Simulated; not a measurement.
# V3Si: which magnetic order is lowest

Aim: find out whether V3Si carries moments, and which collinear order costs least.

Main program and level: unnamed code; PBE; plane-wave spin-polarised DFT, collinear, default PAW files, self-consistent single point.

## 1. Starting point

The structure is cubic, space group Pm-3n (No. 223). The conventional cell has a = 4.732 Å, b = 4.732 Å, c = 4.732 Å, α = 90.00°, β = 90.00°, γ = 90.00°. V has 2 V at 2.37 Å and 4 Si at 2.65 Å nearest. Si has 12 V at 2.65 Å nearest. Farther neighbours are not listed.

## 2. Start 1: ferro ++++++

A self-consistent run from these starting moments shows which magnetic state they lead to.

All moments start parallel, the simplest order.

Input file input.yaml:

```yaml
crystal:
  lattice:
    - [4.732, 0.0, 0.0]
    - [0.0, 4.732, 0.0]
    - [0.0, 0.0, 4.732]
  atoms:
    - { symbol: V, position: [0.25, 0.0, 0.5], spin: 1.5 }
    - { symbol: V, position: [0.5, 0.75, 0.0], spin: 1.5 }
    - { symbol: V, position: [0.75, 0.0, 0.5], spin: 1.5 }
    - { symbol: V, position: [0.5, 0.25, 0.0], spin: 1.5 }
    - { symbol: V, position: [0.0, 0.5, 0.75], spin: 1.5 }
    - { symbol: V, position: [0.0, 0.5, 0.25], spin: 1.5 }
    - { symbol: Si, position: [0.0, 0.0, 0.0] }
    - { symbol: Si, position: [0.5, 0.5, 0.5] }
magnetization:
  spin_polarized: true
kpoints:
  mp_grid: { grid: [10, 10, 10] }
hamiltonian:
  xc: pbe
scf:
  occupations: { method: fermi_dirac, width: 0.1 }
  lower_state_search: "off"
checkpoint:
  write: ground.run
  compress: false
  write_wavefunctions: false
  write_every: 100000
output:
  write_density: true
  write_potential: true
  elf: true
  volumetric_format: npy
```

The run is started by

```sh
$ dft run input.yaml --threads 4 --pin off --max-ram 8192MiB --backend cpu --events-out ev --progress --plain --runs-dir out
```

Numbers of over 12 decimals in the logs are rounded to 6 here.

The program printed:

```text
Engine: dft, aarch64-unknown-linux-gnu
Pseudopotentials: kind: paw
Pseudopotential: V, paw, valence charge 13, recommended cutoff 420 eV (normal), V.paw
Pseudopotential: Si, paw, valence charge 4, recommended cutoff 420 eV (normal), Si.paw
Functional definition: PBE
  parameter kappa = 0.804
  parameter beta = 0.066725
  exchange = pbe_x(kappa = kappa, mu = beta*pi^2/3)
  correlation = pbe_c(beta = beta)
Crystal: 8 atoms, lattice volume = 105.958 Å³
Basis set: ecut = 420 eV, 2103 PW (Γ)
Bands: 57, of which v1, the nominal top of the filled ones, is band 43 counted from 1 (42 counted from 0)
Symmetry: 48 space group operations
Space group: Pm-3n (ITA 223), of the structure as read, at distance tolerance 4.7e-5 Å
Magnetic group: BNS 223.104 (UNI 1606), of the structure as read, at distance tolerance 4.7e-5 Å
k-points: 56 of 1000
Non-local potential: V, projectors of the file, l = 0: 3, l = 1: 2, l = 2: 3, l = 3: 1
Non-local potential: Si, projectors of the file, l = 0: 2, l = 1: 2, l = 2: 2
PAW form: soft (Blöchl's): semilocal exchange-correlation on the pseudo side does not see the compensation charge
PAW one-centre angular grid: V, 590 points (default); XC on 64 Gauss nodes
PAW one-centre angular grid: Si, 110 points (default); XC on 64 Gauss nodes
Initial density: superposition of atomic densities (chi_scale 0.1, normalization cell)
Starting moments: Σ|m| = 9 μB on 6 of 8 sites
Initial wavefunctions: pseudopotential atomic-orbital guess
Functional: x = pbe(κ = 0.804, μ = 0.219515), c = pbe(β = 0.066725)
SCF iter   1: F=—  HF=-18749.691629 eV  |F-HF|=—  |Δ(HF+E_count)|=         —  Δρ=1.02e-1 (↑1.02e-1 ↓5.18e-2)  dr2=4.24e0  dr2_m=5.23e0  M=3.508 μB ∫|m|=3.669 μB  β_m=0.30  ethr=3.10e-3  ⟨swp⟩=5.3  Hψ=20814  notcnv=0
preconditioner: auto → Kerker (q_TF=auto, 2.635 Å⁻¹)  [metal: Δε(μ)=0.002 eV  Ē_g=4.898 eV  σ=0.100 eV  W_gap=0.01  n_scr=26 (ndim 8)  ℏωp=22.2 eV  f_vac=0.000  D(μ)=7.75/eV (n_scr^D=80)]
spin=Collinear: Kerker preconditioning applied to the charge; magnetization (m = ρ↑ − ρ↓) channel mixes plain (no charge-response kernel on spin).
SCF iter   2: F=—  HF=-18749.407629 eV  |F-HF|=—  |Δ(HF+E_count)|=   2.84e-1  Δρ=6.83e-2 (↑6.83e-2 ↓4.63e-2)  dr2=1.42e0  dr2_m=2.94e0  M=3.176 μB ∫|m|=3.327 μB  β_m=0.30  ethr=3.10e-3  ⟨swp⟩=2.1  Hψ=9926  notcnv=0  defer=105
SCF iter   3: F=—  HF=-18749.431288 eV  |F-HF|=—  |Δ(HF+E_count)|=   2.37e-2  Δρ=4.50e-2 (↑3.90e-2 ↓4.50e-2)  dr2=3.32e-1  dr2_m=1.65e0  M=2.922 μB ∫|m|=3.062 μB  β_m=0.30  ethr=1.65e-3  ⟨swp⟩=2.6  Hψ=10985  notcnv=0  defer=105
SCF iter   4: F=—  HF=-18749.601077 eV  |F-HF|=—  |Δ(HF+E_count)|=   1.70e-1  Δρ=3.66e-2 (↑3.66e-2 ↓3.00e-2)  dr2=4.56e-2  dr2_m=1.07e0  M=2.559 μB ∫|m|=2.688 μB  β_m=0.30  ethr=3.86e-4  ⟨swp⟩=2.7  Hψ=11563  notcnv=0  defer=43
SCF iter   5: F=—  HF=-18749.716058 eV  |F-HF|=—  |Δ(HF+E_count)|=   1.15e-1  Δρ=2.61e-2 (↑2.61e-2 ↓2.61e-2)  dr2=3.48e-3  dr2_m=6.60e-1  M=2.328 μB ∫|m|=2.442 μB  β_m=0.30  ethr=5.30e-5  ⟨swp⟩=2.4  Hψ=12099  notcnv=0  defer=25
SCF iter   6: F=—  HF=-18749.797557 eV  |F-HF|=—  |Δ(HF+E_count)|=   8.15e-2  Δρ=2.10e-2 (↑2.10e-2 ↓2.08e-2)  dr2=2.39e-4  dr2_m=4.23e-1  M=2.113 μB ∫|m|=2.213 μB  β_m=0.30  ethr=4.05e-6  ⟨swp⟩=2.0  Hψ=12718  notcnv=0  defer=25
SCF iter   7: F=—  HF=-18749.851988 eV  |F-HF|=—  |Δ(HF+E_count)|=   5.44e-2  Δρ=1.71e-2 (↑1.71e-2 ↓1.68e-2)  dr2=2.26e-4  dr2_m=2.79e-1  M=1.914 μB ∫|m|=2.003 μB  β_m=0.30  ethr=2.78e-7  ⟨swp⟩=2.7  Hψ=11693  notcnv=0  defer=25
SCF iter   8: F=—  HF=-18749.888627 eV  |F-HF|=—  |Δ(HF+E_count)|=   3.66e-2  Δρ=1.39e-2 (↑1.39e-2 ↓1.38e-2)  dr2=6.10e-5  dr2_m=1.87e-1  M=1.737 μB ∫|m|=1.816 μB  β_m=0.30  ethr=2.63e-7  ⟨swp⟩=2.4  Hψ=11584  notcnv=0  defer=25
Mixer restart at iter 8: flushing history
spin-set hold released at iteration 8 (site moments contracting): the magnetisation degrees of freedom join the quasi-Newton model from the next iteration; the mixer history was flushed
SCF iter   9: F=—  HF=-18749.913696 eV  |F-HF|=—  |Δ(HF+E_count)|=   2.51e-2  Δρ=1.16e-2 (↑1.16e-2 ↓1.14e-2)  dr2=1.33e-4  dr2_m=1.29e-1  M=1.575 μB ∫|m|=1.646 μB  β_m=0.45  ethr=7.10e-8  ⟨swp⟩=3.0  Hψ=12607  notcnv=0  defer=25
SCF iter  10: F=—  HF=-18749.969309 eV  |F-HF|=—  |Δ(HF+E_count)|=   5.56e-2  Δρ=4.77e-3 (↑4.46e-3 ↓4.77e-3)  dr2=1.24e-4  dr2_m=2.07e-2  M=0.926 μB ∫|m|=0.965 μB  β_m=0.75  ethr=7.10e-8  ⟨swp⟩=3.0  Hψ=13908  notcnv=0  defer=25
SCF iter  11: F=—  HF=-18749.985597 eV  |F-HF|=—  |Δ(HF+E_count)|=   1.63e-2  Δρ=1.27e-3 (↑1.27e-3 ↓1.13e-3)  dr2=3.57e-5  dr2_m=1.40e-3  M=0.385 μB ∫|m|=0.401 μB  β_m=0.87  ethr=7.10e-8  ⟨swp⟩=3.0  Hψ=14262  notcnv=0  defer=6
SCF iter  12: F=—  HF=-18749.988580 eV  |F-HF|=—  |Δ(HF+E_count)|=   2.98e-3  Δρ=5.43e-4 (↑3.18e-4 ↓5.43e-4)  dr2=2.14e-4  dr2_m=1.35e-4  M=0.132 μB ∫|m|=0.137 μB  β_m=0.85  ethr=4.15e-8  ⟨swp⟩=3.0  Hψ=13708  notcnv=0  defer=6
SCF iter  13: F=—  HF=-18749.988945 eV  |F-HF|=—  |Δ(HF+E_count)|=   3.65e-4  Δρ=2.10e-4 (↑1.24e-4 ↓2.10e-4)  dr2=1.14e-5  dr2_m=2.58e-5  M=-0.021 μB ∫|m|=0.022 μB  β_m=0.93  ethr=4.15e-8  ⟨swp⟩=3.0  Hψ=12824  notcnv=0  defer=6
SCF iter  14: F=—  HF=-18749.988973 eV  |F-HF|=—  |Δ(HF+E_count)|=   2.83e-5  Δρ=4.90e-5 (↑3.44e-5 ↓4.90e-5)  dr2=6.20e-7  dr2_m=1.59e-6  M=-0.002 μB ∫|m|=0.004 μB  β_m=0.96  ethr=1.32e-8  ⟨swp⟩=3.0  Hψ=12446  notcnv=0  defer=6
iter 15 did not close the SCF: its close was put off for a magnetic moment that had not settled (scf_convergence_deferred on its scf_iter line)
SCF iter  15: F=-18749.988976 eV  HF=-18749.988976 eV  |F-HF|=3.48e-8  |Δ(HF+E_count)|=   3.06e-6  Δρ=8.43e-6 (↑8.43e-6 ↓6.07e-6)  dr2=2.20e-8  dr2_m=4.56e-8  M=-0.001 μB ∫|m|=0.001 μB  β_m=0.98  ethr=1.16e-10  ⟨swp⟩=2.4  Hψ=20789  notcnv=0
iter 16 did not close the SCF: its close was put off for a magnetic moment that had not settled (scf_convergence_deferred on its scf_iter line)
SCF iter  16: F=-18749.988976 eV  HF=-18749.988976 eV  |F-HF|=3.20e-10  |Δ(HF+E_count)|=   8.82e-8  Δρ=1.83e-6 (↑1.83e-6 ↓1.01e-6)  dr2=1.91e-9  dr2_m=1.50e-9  M=-0.000 μB ∫|m|=0.000 μB  β_m=0.97  ethr=2.56e-11  ⟨swp⟩=1.0  Hψ=18265  notcnv=0
SCF iter  17: F=-18749.988976 eV  HF=-18749.988976 eV  |F-HF|=8.73e-11  |Δ(HF+E_count)|=   3.14e-9  Δρ=4.73e-7 (↑3.13e-7 ↓4.73e-7)  dr2=3.02e-10  dr2_m=7.35e-11  M=-0.000 μB ∫|m|=0.000 μB  ethr=2.22e-12  ⟨swp⟩=1.0  Hψ=18271  notcnv=0
WARN: the starting moments were not kept: the SCF closed with an absolute magnetisation of 7.6e-5 μB, where they sum to 9 μB in size (6 sites). That is at most 0.1 of that sum. Measured as dr2_m measures the in/out step, that magnetisation stands 4.1e-10 eV from none, at or under the dr2_threshold of 1.0e-7 eV: it is no larger than a step whose dr2_m would equal this threshold. The system may hold no moment; this SCF [...]
SCF 1 converged in 17 iterations: F = -18749.988976 eV  dr2 = 3.02e-10
  greatest PAW one-centre occupation: 1.000 electrons in one spin orbital (limit 2), on the V atom at site 5 (counted from 0), in its partial waves of l = 0
SCF converged after 17 iterations
Magnetization: -0.0001 μB (43.0000 up, 43.0000 down)
Absolute magnetization: 0.0001 μB (∫|ρ↑−ρ↓|, with the PAW one-centre terms)
Spin contamination: 0.0000 ħ² per cell (⟨S²⟩ above its minimum at these occupations)
Per-site moments (μB) at R_I (Å): [(-8.245066668701782e-6, 0.975975), (-8.245066668634348e-6, 0.975975), (-8.245066668625086e-6, 0.975975), (-8.245066668708351e-6, 0.975975), (-8.245066668496837e-6, 0.975975), (-8.245066668451175e-6, 0.975975), (4.907439031422161e-7, 1.091173), (4.907439029888802e-7, 1.091173)]
Free energy (F): -18749.988976 eV
Harris-Foulkes:  -18749.988976 eV  (|F-HF|=8.73e-11)
Internal energy: -18749.627541 eV  (E = F + TS)
E sigma→0 (E₀):  -18749.808258 eV
Entropy (-TS):   -0.361436 eV (-45.179 meV/atom)
Fermi energy:    15.473356 eV
--- Per-component energies (eV) ---
  E_band       = -883.066286
  E_kinetic    = 2107.298678
  E_local      = -6284.765903  (includes V_loc(G=0)·N_el)
  E_nonlocal   = -223.638237
  E_hartree    = 2902.010493
  E_xc         = -897.336348
  E_vxc        = -1091.635687  (∫ρ·V_xc dr)
  E_paw        = -7703.629020  (= ΣΔE_a)
  E_vpaw       = -1194.349434  (= ΣTr[D̂ρ^β])
  E_aug_tail   = 0.001468  (compensation charges beyond the density's cutoff)
  E_ewald      = -8649.568672
  E_smearing   = -0.361436  (= −TS)
  E_closure    = -0.000000  (closes the sum)
  Σ components = -18749.988976   (vs F -18749.988976, Δ=0.00e0)
--- Band table (eV; the first three rows and the last of 112) ---
  k-point 0 ↑: bands = [... 39 lower, 14.8697, 14.8697, 14.8697, 15.4328, 15.4328, 17.4112, 17.4112, 17.4112, ... 10 higher]
  k-point 1 ↑: bands = [... 39 lower, 14.8705, 14.8851, 14.8851, 15.4466, 15.4616, 17.3045, 17.3778, 17.3778, ... 10 higher]
  k-point 2 ↑: bands = [... 39 lower, 14.8700, 14.9015, 14.9015, 15.4602, 15.5155, 16.9528, 17.2989, 17.2989, ... 10 higher]
  k-point 55 ↓: bands = [... 39 lower, 15.4168, 15.4168, 15.4168, 15.4972, 15.4972, 15.4972, 15.4972, 15.4972, ... 10 higher]
```

It took 19 s on 4 threads of Arm Neoverse V2, shared host; peak memory 0.77 GiB; 74 s of CPU time.

The site moment vanishes on all atoms.

The run ends non-magnetic by the rule used here (no moment over 0.15 μB; the largest is 0.000).

Valence density in the ac plane at fractional y = 0.000, with atoms of V and Si within 0.2 Å of it. It is the smooth field of the valence electrons, not physical close to the nuclei.

Values in e/Å³, 14 rows by 14 columns, each cell a mean:
```
 0  0  0  0  0  0  0  0  0  0  0  0  0  0
 0  0  0  0  0  0  0  0  0  0  0  0  0  0
 0  0  0  0  0  0  0  0  0  0  0  0  0  0
 0  0  0  0  0  0  0  0  0  0  0  0  0  0
 0  0  1  2  1  1  0  0  0  1  2  1  1  0
 0  1  4  8  6  2  1  0  1  4  8  6  2  1
 0  2  7 15 12  4  1  0  2  7 15 12  4  1
 0  1  5 11  9  3  1  0  1  5 11  9  3  1
 0  1  2  4  3  1  0  0  1  2  4  3  1  0
 0  0  0  1  1  0  0  0  0  0  1  1  0  0
 0  0  0  0  0  0  0  0  0  0  0  0  0  0
 0  0  0  0  0  0  0  0  0  0  0  0  0  0
 0  0  0  0  0  0  0  0  0  0  0  0  0  0
 0  0  0  0  0  0  0  0  0  0  0  0  0  0
```
Columns run along a (4.7 Å), rows up along c (4.7 Å). Atoms in or near the plane, at fractional coordinates: V at (0.25, 0.50), V at (0.75, 0.50), Si at (0.00, 0.00).

ELF in the ac plane at fractional y = 0.000, with atoms of V and Si within 0.2 Å of it. It is the smooth field of the valence electrons, not physical close to the nuclei.

Ten even steps from '0' (0.14) to '9' (0.74), each cell a mean:
```
23785322237962
56886433357885
88654555544578
64000256410015
20143123114301
12798512279951
14999821499982
13899611389961
20376212137620
51000035200003
87422466532357
78875544456887
24885322247973
32785211237852
```
Columns run along a (4.7 Å), rows up along c (4.7 Å). Atoms in or near the plane, at fractional coordinates: V at (0.25, 0.50), V at (0.75, 0.50), Si at (0.00, 0.00).

## 3. Start 2: antiferro ++−−+−

Now an order with opposed moments, at the same cutoff and smearing.

input.yaml, the sections that differ from step 2:

```yaml
crystal:
  lattice:
    - [4.732, 0.0, 0.0]
    - [0.0, 4.732, 0.0]
    - [0.0, 0.0, 4.732]
  atoms:
    - { symbol: V, position: [0.25, 0.0, 0.5], spin: 1.5 }
    - { symbol: V, position: [0.5, 0.75, 0.0], spin: 1.5 }
    - { symbol: V, position: [0.75, 0.0, 0.5], spin: -1.5 }
    - { symbol: V, position: [0.5, 0.25, 0.0], spin: -1.5 }
    - { symbol: V, position: [0.0, 0.5, 0.75], spin: 1.5 }
    - { symbol: V, position: [0.0, 0.5, 0.25], spin: -1.5 }
    - { symbol: Si, position: [0.0, 0.0, 0.0] }
    - { symbol: Si, position: [0.5, 0.5, 0.5] }
# magnetization, kpoints, hamiltonian, scf, checkpoint: as in step 2
# output: removed
```

The program printed:

```text
[...]
Crystal: 8 atoms, lattice volume = 105.958 Å³
Basis set: ecut = 420 eV, 2103 PW (Γ)
Bands: 57, of which v1, the nominal top of the filled ones, is band 43 counted from 1 (42 counted from 0)
Symmetry: 6 space group operations
[...]
k-points: 116 of 1000 (time reversal used)
[...]
Starting moments: Σ|m| = 9 μB on 6 of 8 sites
Starting magnetic order: antiferromagnet; an inversion exchanges its spin sublattices: spin-degenerate at every k-point
[...]
SCF iter   1: F=—  HF=-18750.110477 eV  |F-HF|=—  |Δ(HF+E_count)|=         —  Δρ=6.72e-2 (↑6.72e-2 ↓6.72e-2)  dr2=4.02e0  dr2_m=3.29e0  M=-0.000 μB ∫|m|=4.731 μB  β_m=0.30  ethr=3.10e-3  ⟨swp⟩=5.5  Hψ=45082  notcnv=0
[...]
SCF iter  20: F=-18749.988976 eV  HF=-18749.988976 eV  |F-HF|=2.91e-11  |Δ(HF+E_count)|=   1.49e-9  Δρ=1.48e-7 (↑1.46e-7 ↓1.48e-7)  dr2=1.85e-11  dr2_m=1.65e-11  M=-0.000 μB ∫|m|=0.000 μB  ethr=1.89e-12  ⟨swp⟩=1.0  Hψ=36705  notcnv=0
[...]
SCF 1 converged in 20 iterations: F = -18749.988976 eV  dr2 = 1.85e-11
[...]
SCF converged after 20 iterations
Magnetization: -0.0000 μB (43.0000 up, 43.0000 down)
Absolute magnetization: 0.0000 μB (∫|ρ↑−ρ↓|, with the PAW one-centre terms)
[...]
Per-site moments (μB) at R_I (Å): [(-2.3258780644091534e-6, 0.975975), (-2.3258780642408607e-6, 0.975975), (2.051019679263876e-6, 0.975975), (2.0510196791290203e-6, 0.975975), (-2.3258780645521627e-6, 0.975975), (2.05101967920782e-6, 0.975975), (9.761229877881402e-9, 1.091173), (9.761229994940652e-9, 1.091173)]
Free energy (F): -18749.988976 eV
[...]
Internal energy: -18749.627540 eV  (E = F + TS)
E sigma→0 (E₀):  -18749.808258 eV
Entropy (-TS):   -0.361436 eV (-45.179 meV/atom)
Fermi energy:    15.473353 eV
[...]
```

Wall time 73 s (4 threads); peak memory 1.1 GiB.

The site moment vanishes on all atoms.

The run ends non-magnetic by the rule used here (no moment over 0.15 μB; the largest is 0.000).

## 4. Summary of results

```
lowest state found        : non-magnetic
starts that kept a moment : 0 of 2
```

In words: None of the 2 starts keeps a moment, so these runs find no magnetism at this level; orders in larger cells may still exist. The runs' energies spread over under 0.001 meV an atom.

To bear in mind: Only free energies at a smearing of 0.1 eV are compared; with states at the Fermi level the differences shift at zero width. Only 1 distinct end states were reached, which is no proof of the ground state: further patterns and wavevectors are not in the ranking. The cell is a database entry; whether it is the phase that this substance takes at low temperature was not checked, so the results belong to this structure alone. The program's own search for lower states was off in the run that this rests on.

[Logs and program files are shortened in this print: banners, set-up blocks, solver, clock and traceback lines can be left out without a mark of their own.]

[Logs are printed without paths, hosts, clocks, repeated set-up lines and the standing remarks that a program may print on its own settings, such as how far it seeks lower states.]

[Hosts, paths, dates, database ids (printed as entryN), source tags and the programs' standing remarks are cut or masked in the printed files.]

[Where a cell is said to come from a database of computed structures, the database is the Materials Project.]
